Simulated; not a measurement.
**Magnetic state of Mn3Si from several starts**

A self-consistent run ends on one state, which hangs on the start. Several orders of Mn3Si are therefore started and their energies compared.

Method: PBE; plane-wave spin-polarised DFT, collinear, default PAW files, self-consistent single point.

### 1. Set-up

Symmetry: Fm-3m, No. 225, cubic system. The conventional cell has a = 5.722 Å, b = 5.722 Å, c = 5.722 Å, α = 90.00°, β = 90.00°, γ = 90.00°. Nearest to Mn lie 8 Mn at 2.48 Å and 6 Si at 2.86 Å. Nearest to Mn lie 4 Si at 2.48 Å and 4 Mn at 2.48 Å. Nearest to Si lie 14 Mn at 2.48 to 2.86 Å. Farther neighbours are not listed.

### 2. Run 1 (ferro +++)

The density is converged from the given moments; the state reached depends on that start.

All moments start parallel, the simplest order.

The input, input.yaml:

```yaml
crystal:
  lattice:
    - [0.0, 2.861, 2.861]
    - [2.861, 0.0, 2.861]
    - [2.861, 2.861, 0.0]
  atoms:
    - { symbol: Mn, position: [0.5, 0.5, 0.5], spin: 3.5 }
    - { symbol: Mn, position: [0.25, 0.25, 0.25], spin: 3.5 }
    - { symbol: Mn, position: [0.75, 0.75, 0.75], spin: 3.5 }
    - { symbol: Si, position: [0.0, 0.0, 0.0] }
magnetization:
  spin_polarized: true
kpoints:
  mp_grid: { grid: [10, 10, 10] }
hamiltonian:
  xc: pbe
scf:
  occupations: { method: fermi_dirac, width: 0.1 }
  lower_state_search: "off"
checkpoint:
  write: ground.run
  compress: false
  write_wavefunctions: false
  write_every: 100000
```

The run is started by

```
$ dft run input.yaml --threads 2 --pin off --max-ram 5120MiB --backend cpu --events-out ev --progress --plain --runs-dir out
```

Numbers of over 12 decimals in the logs are rounded to 6 here.

Output:

```text
Engine: dft, aarch64-unknown-linux-gnu
Pseudopotentials: kind: paw
Pseudopotential: Mn, paw, valence charge 15, recommended cutoff 420 eV (normal), Mn.paw
Pseudopotential: Si, paw, valence charge 4, recommended cutoff 420 eV (normal), Si.paw
Functional definition: PBE
  parameter kappa = 0.804
  parameter beta = 0.066725
  exchange = pbe_x(kappa = kappa, mu = beta*pi^2/3)
  correlation = pbe_c(beta = beta)
Crystal: 4 atoms, lattice volume = 46.836 Å³
Basis set: ecut = 420 eV, 941 PW (Γ)
Bands: 36, of which v1, the nominal top of the filled ones, is band 25 counted from 1 (24 counted from 0)
Symmetry: 48 space group operations
Space group: Fm-3m (ITA 225), of the structure as read, at distance tolerance 3.6e-5 Å
Magnetic group: BNS 225.116 (UNI 1618), of the structure as read, at distance tolerance 3.6e-5 Å
k-points: 47 of 1000
Non-local potential: Mn, projectors of the file, l = 0: 3, l = 1: 2, l = 2: 3, l = 3: 1
Non-local potential: Si, projectors of the file, l = 0: 2, l = 1: 2, l = 2: 2
PAW form: soft (Blöchl's): semilocal exchange-correlation on the pseudo side does not see the compensation charge
PAW one-centre angular grid: Mn, 590 points (default); XC on 64 Gauss nodes
PAW one-centre angular grid: Si, 110 points (default); XC on 64 Gauss nodes
Initial density: superposition of atomic densities (chi_scale 0.1, normalization cell)
Starting moments: Σ|m| = 10.5 μB on 3 of 4 sites
Initial wavefunctions: pseudopotential atomic-orbital guess
Functional: x = pbe(κ = 0.804, μ = 0.219515), c = pbe(β = 0.066725)
SCF iter   1: F=—  HF=-12332.098576 eV  |F-HF|=—  |Δ(HF+E_count)|=         —  Δρ=7.52e-2 (↑7.52e-2 ↓6.95e-2)  dr2=1.96e0  dr2_m=1.90e0  M=7.486 μB ∫|m|=7.777 μB  β_m=0.30  ethr=3.10e-3  ⟨swp⟩=5.3  Hψ=11856  notcnv=0  defer=2
Mixer restart at iter 1: flushing history
preconditioner: auto → Kerker (q_TF=auto, 2.749 Å⁻¹)  [metal: Δε(μ)=0.014 eV  Ē_g=7.549 eV  σ=0.100 eV  W_gap=0.04  n_scr=14 (ndim 8)  ℏωp=27.1 eV  f_vac=0.000  D(μ)=3.67/eV (n_scr^D=50)]
spin=Collinear: Kerker preconditioning applied to the charge; magnetization (m = ρ↑ − ρ↓) channel mixes plain (no charge-response kernel on spin).
spin-set hold released at iteration 1 (the charge has settled, or the pull on large starting moments outlasts its swing): the magnetisation degrees of freedom join the quasi-Newton model from the next iteration; the mixer history was flushed
SCF iter   2: F=—  HF=-12332.360413 eV  |F-HF|=—  |Δ(HF+E_count)|=   2.62e-1  Δρ=7.89e-2 (↑7.89e-2 ↓6.47e-2)  dr2=2.26e0  dr2_m=1.71e0  M=6.896 μB ∫|m|=7.249 μB  β_m=0.46  ethr=3.10e-3  ⟨swp⟩=2.0  Hψ=4898  notcnv=0  defer=187
SCF iter   3: F=—  HF=-12332.797668 eV  |F-HF|=—  |Δ(HF+E_count)|=   4.37e-1  Δρ=6.66e-2 (↑6.66e-2 ↓6.48e-2)  dr2=5.43e0  dr2_m=7.39e-1  M=6.836 μB ∫|m|=7.115 μB  β_m=0.12  ethr=3.10e-3  ⟨swp⟩=2.7  Hψ=5176  notcnv=0  defer=187
SCF iter   4: F=—  HF=-12332.663046 eV  |F-HF|=—  |Δ(HF+E_count)|=   1.35e-1  Δρ=4.39e-2 (↑4.39e-2 ↓3.97e-2)  dr2=1.04e-1  dr2_m=7.32e-1  M=6.073 μB ∫|m|=6.433 μB  β_m=0.21  ethr=3.10e-3  ⟨swp⟩=2.0  Hψ=4894  notcnv=0  defer=150
SCF iter   5: F=—  HF=-12333.004274 eV  |F-HF|=—  |Δ(HF+E_count)|=   3.41e-1  Δρ=4.02e-2 (↑3.70e-2 ↓4.02e-2)  dr2=2.87e-1  dr2_m=5.69e-1  M=4.519 μB ∫|m|=4.967 μB  β_m=0.30  ethr=2.12e-4  ⟨swp⟩=2.0  Hψ=6356  notcnv=0  defer=150
SCF iter   6: F=—  HF=-12333.063308 eV  |F-HF|=—  |Δ(HF+E_count)|=   5.90e-2  Δρ=4.76e-2 (↑4.13e-2 ↓4.76e-2)  dr2=1.09e0  dr2_m=6.17e-1  M=4.247 μB ∫|m|=4.740 μB  β_m=0.32  ethr=2.12e-4  ⟨swp⟩=2.1  Hψ=4558  notcnv=0  defer=132
SCF iter   7: F=—  HF=-12333.288471 eV  |F-HF|=—  |Δ(HF+E_count)|=   2.25e-1  Δρ=5.39e-2 (↑4.10e-2 ↓5.39e-2)  dr2=1.89e0  dr2_m=5.98e-1  M=3.404 μB ∫|m|=3.868 μB  β_m=0.57  ethr=2.12e-4  ⟨swp⟩=2.4  Hψ=5301  notcnv=0  defer=132
SCF iter   8: F=—  HF=-12333.072799 eV  |F-HF|=—  |Δ(HF+E_count)|=   2.16e-1  Δρ=5.01e-2 (↑4.56e-2 ↓5.01e-2)  dr2=1.47e0  dr2_m=6.75e-1  M=4.261 μB ∫|m|=4.730 μB  β_m=0.83  ethr=2.12e-4  ⟨swp⟩=2.1  Hψ=5350  notcnv=0  defer=122
SCF iter   9: F=—  HF=-12333.175382 eV  |F-HF|=—  |Δ(HF+E_count)|=   1.03e-1  Δρ=5.08e-2 (↑4.17e-2 ↓5.08e-2)  dr2=1.44e0  dr2_m=6.18e-1  M=3.827 μB ∫|m|=4.241 μB  β_m=0.18  ethr=2.12e-4  ⟨swp⟩=2.0  Hψ=4651  notcnv=0  defer=122
[...]
SCF iter  17: F=—  HF=-12333.604583 eV  |F-HF|=—  |Δ(HF+E_count)|=   1.93e-2  Δρ=6.50e-3 (↑6.50e-3 ↓4.40e-3)  dr2=1.71e-2  dr2_m=8.60e-3  M=1.021 μB ∫|m|=4.511 μB  β_m=0.80  ethr=3.61e-5  ⟨swp⟩=2.2  Hψ=6047  notcnv=0  defer=123
SCF iter  18: F=—  HF=-12333.605163 eV  |F-HF|=—  |Δ(HF+E_count)|=   5.79e-4  Δρ=4.74e-3 (↑4.74e-3 ↓3.03e-3)  dr2=7.68e-3  dr2_m=4.73e-3  M=1.022 μB ∫|m|=4.508 μB  β_m=0.90  ethr=3.49e-5  ⟨swp⟩=1.0  Hψ=3574  notcnv=0  defer=123
SCF iter  19: F=—  HF=-12333.605645 eV  |F-HF|=—  |Δ(HF+E_count)|=   4.82e-4  Δρ=2.32e-3 (↑2.32e-3 ↓1.29e-3)  dr2=1.15e-3  dr2_m=1.15e-3  M=1.024 μB ∫|m|=4.498 μB  β_m=0.68  ethr=1.57e-5  ⟨swp⟩=1.0  Hψ=3262  notcnv=0  defer=123
SCF iter  20: F=—  HF=-12333.605802 eV  |F-HF|=—  |Δ(HF+E_count)|=   1.57e-4  Δρ=6.37e-4 (↑6.37e-4 ↓4.05e-4)  dr2=2.03e-4  dr2_m=7.08e-5  M=1.027 μB ∫|m|=4.473 μB  β_m=0.84  ethr=2.35e-6  ⟨swp⟩=1.6  Hψ=3566  notcnv=0  defer=123
SCF iter  21: F=—  HF=-12333.605792 eV  |F-HF|=—  |Δ(HF+E_count)|=   9.94e-6  Δρ=2.87e-4 (↑2.02e-4 ↓2.87e-4)  dr2=5.71e-6  dr2_m=2.52e-5  M=1.027 μB ∫|m|=4.473 μB  β_m=0.71  ethr=4.15e-7  ⟨swp⟩=1.3  Hψ=3346  notcnv=0  defer=123
SCF iter  22: F=—  HF=-12333.605800 eV  |F-HF|=—  |Δ(HF+E_count)|=   8.01e-6  Δρ=6.67e-5 (↑6.67e-5 ↓4.81e-5)  dr2=5.28e-7  dr2_m=1.32e-6  M=1.029 μB ∫|m|=4.461 μB  β_m=0.85  ethr=1.16e-8  ⟨swp⟩=2.3  Hψ=5242  notcnv=0  defer=123
SCF iter  23: F=—  HF=-12333.605801 eV  |F-HF|=—  |Δ(HF+E_count)|=   6.05e-7  Δρ=4.14e-5 (↑2.40e-5 ↓4.14e-5)  dr2=2.67e-7  dr2_m=4.34e-7  M=1.028 μB ∫|m|=4.465 μB  β_m=0.78  ethr=1.08e-9  ⟨swp⟩=2.0  Hψ=5213  notcnv=0  defer=123
iter 24 did not close the SCF: its close was put off for a magnetic moment that had not settled (scf_convergence_deferred on its scf_iter line)
SCF iter  24: F=-12333.605801 eV  HF=-12333.605801 eV  |F-HF|=1.76e-8  |Δ(HF+E_count)|=   1.44e-7  Δρ=1.11e-5 (↑1.11e-5 ↓9.17e-6)  dr2=2.63e-8  dr2_m=3.81e-8  M=1.029 μB ∫|m|=4.464 μB  β_m=0.69  ethr=2.04e-10  ⟨swp⟩=1.1  Hψ=7650  notcnv=0
SCF iter  25: F=-12333.605801 eV  HF=-12333.605801 eV  |F-HF|=2.42e-9  |Δ(HF+E_count)|=   1.07e-8  Δρ=2.96e-6 (↑2.96e-6 ↓1.45e-6)  dr2=3.05e-9  dr2_m=1.66e-9  M=1.029 μB ∫|m|=4.463 μB  ethr=5.36e-11  ⟨swp⟩=1.0  Hψ=8082  notcnv=0
WARN: the starting moments were not kept: 2 of 3 ended reversed and 1 kept their direction, counting a site from 0.1 of the cell's largest site moment. The largest reversed, site 1 (counted from 0, in the order of the report's site_moments_mub), started with +3.5 μB and closes at -8.0e-1 μB in its sphere. The net magnetisation is 1.0e0 μB in size, at most 0.1 of the 10.5 μB that the starting moments add up to as vect [...]
SCF 1 converged in 25 iterations: F = -12333.605801 eV  dr2 = 3.05e-9
  greatest PAW one-centre occupation: 1.000 electrons in one spin orbital (limit 2), on the Mn atom at site 0 (counted from 0), in its partial waves of l = 1
SCF converged after 25 iterations
Magnetization: 1.0286 μB (25.0143 up, 23.9857 down)
Absolute magnetization: 4.4634 μB (∫|ρ↑−ρ↓|, with the PAW one-centre terms)
Spin contamination: 1.3564 ħ² per cell (⟨S²⟩ above its minimum at these occupations)
Per-site moments (μB) at R_I (Å): [(2.555748, 1.022051), (-0.803345, 1.022051), (-0.803345, 1.022051), (0.039466, 1.022051)]
Free energy (F): -12333.605801 eV
Harris-Foulkes:  -12333.605801 eV  (|F-HF|=2.42e-9)
Internal energy: -12333.509997 eV  (E = F + TS)
E sigma→0 (E₀):  -12333.557899 eV
Entropy (-TS):   -0.095803 eV (-23.951 meV/atom)
Fermi energy:    17.266604 eV
--- Per-component energies (eV) ---
  E_band       = -562.422738
  E_kinetic    = 966.463899
  E_local      = -5739.866168  (includes V_loc(G=0)·N_el)
  E_nonlocal   = 743.292693
  E_hartree    = 2426.156248
  E_xc         = -401.505736
  E_vxc        = -490.527429  (∫ρ·V_xc dr)
  E_paw        = -4409.783481  (= ΣΔE_a)
  E_vpaw       = -894.098088  (= ΣTr[D̂ρ^β])
  E_aug_tail   = -0.000021  (compensation charges beyond the density's cutoff)
  E_ewald      = -5918.267432
  E_smearing   = -0.095803  (= −TS)
  E_closure    = -0.000000  (closes the sum)
  Σ components = -12333.605801   (vs F -12333.605801, Δ=0.00e0)
```

Wall time 16 s (2 threads of Arm Neoverse N1, shared host); peak memory 0.38 GiB; 30 s of CPU time.

The column dr2 measures how far the density is from self-consistency, as an energy; F and HF (Harris–Foulkes) agree once it is small.

Site moment by atom:

```csv
atom,site moment (μB)
Mn1,2.56
Mn2,-0.80
Mn3,-0.80
Si4,0.04
```

The run ends ferrimagnetic, with moments up to 2.56 μB; some typed moments turned over.

### 3. Start 2: antiferro q=(0,1/2,1/2) +−+−−+

Wavevectors q are in fractions of the reciprocal vectors of the first cell as typed.

Now an order with opposed moments, at the same cutoff and smearing.

The cell is doubled to 8 atoms to hold this order.

input.yaml, the sections that differ from step 2:

```yaml
crystal:
  lattice:
    - [0.0, 2.861, 2.861]
    - [5.722, 0.0, 5.722]
    - [5.722, 2.861, 2.861]
  atoms:
    - { symbol: Mn, position: [0.5, 0.0, 0.5], spin: 3.5 }
    - { symbol: Mn, position: [0.5, 0.5, 0.5], spin: -3.5 }
    - { symbol: Mn, position: [0.25, 0.0, 0.25], spin: 3.5 }
    - { symbol: Mn, position: [0.25, 0.5, 0.25], spin: -3.5 }
    - { symbol: Mn, position: [0.75, 0.0, 0.75], spin: -3.5 }
    - { symbol: Mn, position: [0.75, 0.5, 0.75], spin: 3.5 }
    - { symbol: Si, position: [0.0, 0.0, 0.0] }
    - { symbol: Si, position: [0.0, 0.5, 0.0] }
kpoints:
  mp_grid: { grid: [10, 5, 10] }
# magnetization, hamiltonian, scf, checkpoint: as in step 2
```

Output:

```text
basis.fft_grid_basis auto: the FFT boxes are laid along the combinations [[1, 0, 0], [0, 1, -1], [-1, 0, 1]] of the cell's own vectors, 4.046, 4.046 and 5.722 Å long. The dense box has 30×30×40 points. Along the cell's own vectors, as sized, it would have 30×60×48, 2.40 times as many. basis.fft_grid_basis: typed keeps the cell's own vectors: state it where this run's energies or levels are differenced outside the engine with another run's, or held beside a run that keeps those vectors.
[...]
Crystal: 8 atoms, lattice volume = 93.673 Å³
Basis set: ecut = 420 eV, 1875 PW (Γ), FFT grids on a1, a2−a3, −a1+a3
Bands: 72, of which v1, the nominal top of the filled ones, is band 49 counted from 1 (48 counted from 0)
Symmetry: 8 space group operations
[...]
k-points: 63 of 500 (time reversal used)
[...]
Starting moments: Σ|m| = 21 μB on 6 of 8 sites
Starting magnetic order: antiferromagnet; a translation exchanges its spin sublattices: spin-degenerate at every k-point
[...]
iter 1 solved again at ethr=1.21e-3 eV; its pass at ethr=3.10e-3 eV (dr2=1.18e0 eV) is discarded
[...]
SCF iter  21: F=-24667.097818 eV  HF=-24667.097818 eV  |F-HF|=8.49e-9  |Δ(HF+E_count)|=   5.18e-8  Δρ=4.49e-6 (↑4.49e-6 ↓4.49e-6)  dr2=1.63e-8  dr2_m=9.42e-9  M=0.000 μB ∫|m|=5.195 μB  ethr=1.02e-10  ⟨swp⟩=1.6  Hψ=11835  notcnv=0
SCF 1 converged in 21 iterations: F = -24667.097818 eV  dr2 = 1.63e-8
[...]
SCF converged after 21 iterations
Magnetization: 0.0000 μB (49.0000 up, 49.0000 down)
Absolute magnetization: 5.3609 μB (∫|ρ↑−ρ↓|, with the PAW one-centre terms)
[...]
Per-site moments (μB) at R_I (Å): [(2.171760, 1.022051), (-2.171760, 1.022051), (-0.000274999, 1.022051), (0.000274999, 1.022051), (0.000274999, 1.022051), (-0.000274999, 1.022051), (-0.0006559, 1.022051), (0.0006559, 1.022051)]
Free energy (F): -24667.097818 eV
[...]
Internal energy: -24666.825255 eV  (E = F + TS)
E sigma→0 (E₀):  -24666.961537 eV
Entropy (-TS):   -0.272563 eV (-34.070 meV/atom)
Fermi energy:    17.074437 eV
[...]
```

Elapsed: 87 s, on 2 threads; peak memory 0.69 GiB.

Site moment by atom:

```csv
atom,site moment (μB)
Mn1,2.17
Mn2,-2.17
Mn3,0.00
Mn4,0.00
Mn5,0.00
Mn6,0.00
Si7,0.00
Si8,0.00
```

The run ends antiferromagnetic, with moments up to 2.17 μB; some typed moments fell under 0.15 μB, 14.2 meV an atom above the first run in free energy.

### 4. Run 3 (antiferro q=(0,0,1/2) +−+−+−)

A self-consistent run from these starting moments shows which magnetic state they lead to.

The cell is doubled to 8 atoms to hold this order.

This run holds the same structure in another cell (b 8.092 → 4.046 Å, c 7.008 → 8.092 Å, α 30.0 → 60.0°, β 54.7 → 60.0°).

input.yaml, the sections that differ from step 3:

```yaml
crystal:
  lattice:
    - [0.0, 2.861, 2.861]
    - [2.861, 0.0, 2.861]
    - [5.722, 5.722, 0.0]
  atoms:
    - { symbol: Mn, position: [0.5, 0.5, 0.25], spin: 3.5 }
    - { symbol: Mn, position: [0.5, 0.5, 0.75], spin: -3.5 }
    - { symbol: Mn, position: [0.25, 0.25, 0.125], spin: 3.5 }
    - { symbol: Mn, position: [0.25, 0.25, 0.625], spin: -3.5 }
    - { symbol: Mn, position: [0.75, 0.75, 0.375], spin: 3.5 }
    - { symbol: Mn, position: [0.75, 0.75, 0.875], spin: -3.5 }
    - { symbol: Si, position: [0.0, 0.0, 0.0] }
    - { symbol: Si, position: [0.0, 0.0, 0.5] }
kpoints:
  mp_grid: { grid: [10, 10, 5] }
# magnetization, hamiltonian, scf, checkpoint: as in step 3
```

Output:

```text
[...]
Crystal: 8 atoms, lattice volume = 93.673 Å³
Basis set: ecut = 420 eV, 1853 PW (Γ)
Bands: 72, of which v1, the nominal top of the filled ones, is band 49 counted from 1 (48 counted from 0)
Symmetry: 12 space group operations
[...]
k-points: 58 of 500
[...]
Starting moments: Σ|m| = 21 μB on 6 of 8 sites
[...]
Per-site moments (μB) at R_I (Å): [(2.277871, 1.022051), (-2.277871, 1.022051), (-0.525055, 1.022051), (0.525055, 1.022051), (-0.525055, 1.022051), (0.525055, 1.022051), (-7.234535842658437e-18, 1.022051), (6.326400304763519e-18, 1.022051)]
Free energy (F): -24667.152921 eV
[...]
Internal energy: -24666.910075 eV  (E = F + TS)
E sigma→0 (E₀):  -24667.031498 eV
Entropy (-TS):   -0.242847 eV (-30.356 meV/atom)
Fermi energy:    17.124872 eV
[...]
[key lines of the parts left out:]
SCF converged after 20 iterations
Magnetization: 0.0000 μB (49.0000 up, 49.0000 down)
```

It took 54 s on 2 threads; peak memory 0.73 GiB; 1.7 min of CPU time.

Site moment by atom:

```csv
atom,site moment (μB)
Mn1,2.28
Mn2,-2.28
Mn3,-0.53
Mn4,0.53
Mn5,-0.53
Mn6,0.53
Si7,0.00
Si8,0.00
```

The run ends antiferromagnetic, with moments up to 2.28 μB; some typed moments turned over, 7.34 meV an atom above the first run in free energy.

(Part 1 of 2 ends here.)

[Logs and program files are shortened in this print: banners, set-up blocks, solver, clock and traceback lines can be left out without a mark of their own.]

[Logs are printed without paths, hosts, clocks, repeated set-up lines and the standing remarks that a program may print on its own settings, such as how far it seeks lower states.]

[Hosts, paths, dates, database ids (printed as entryN), source tags and the programs' standing remarks are cut or masked in the printed files.]

[Where a cell is said to come from a database of computed structures, the database is the Materials Project.]
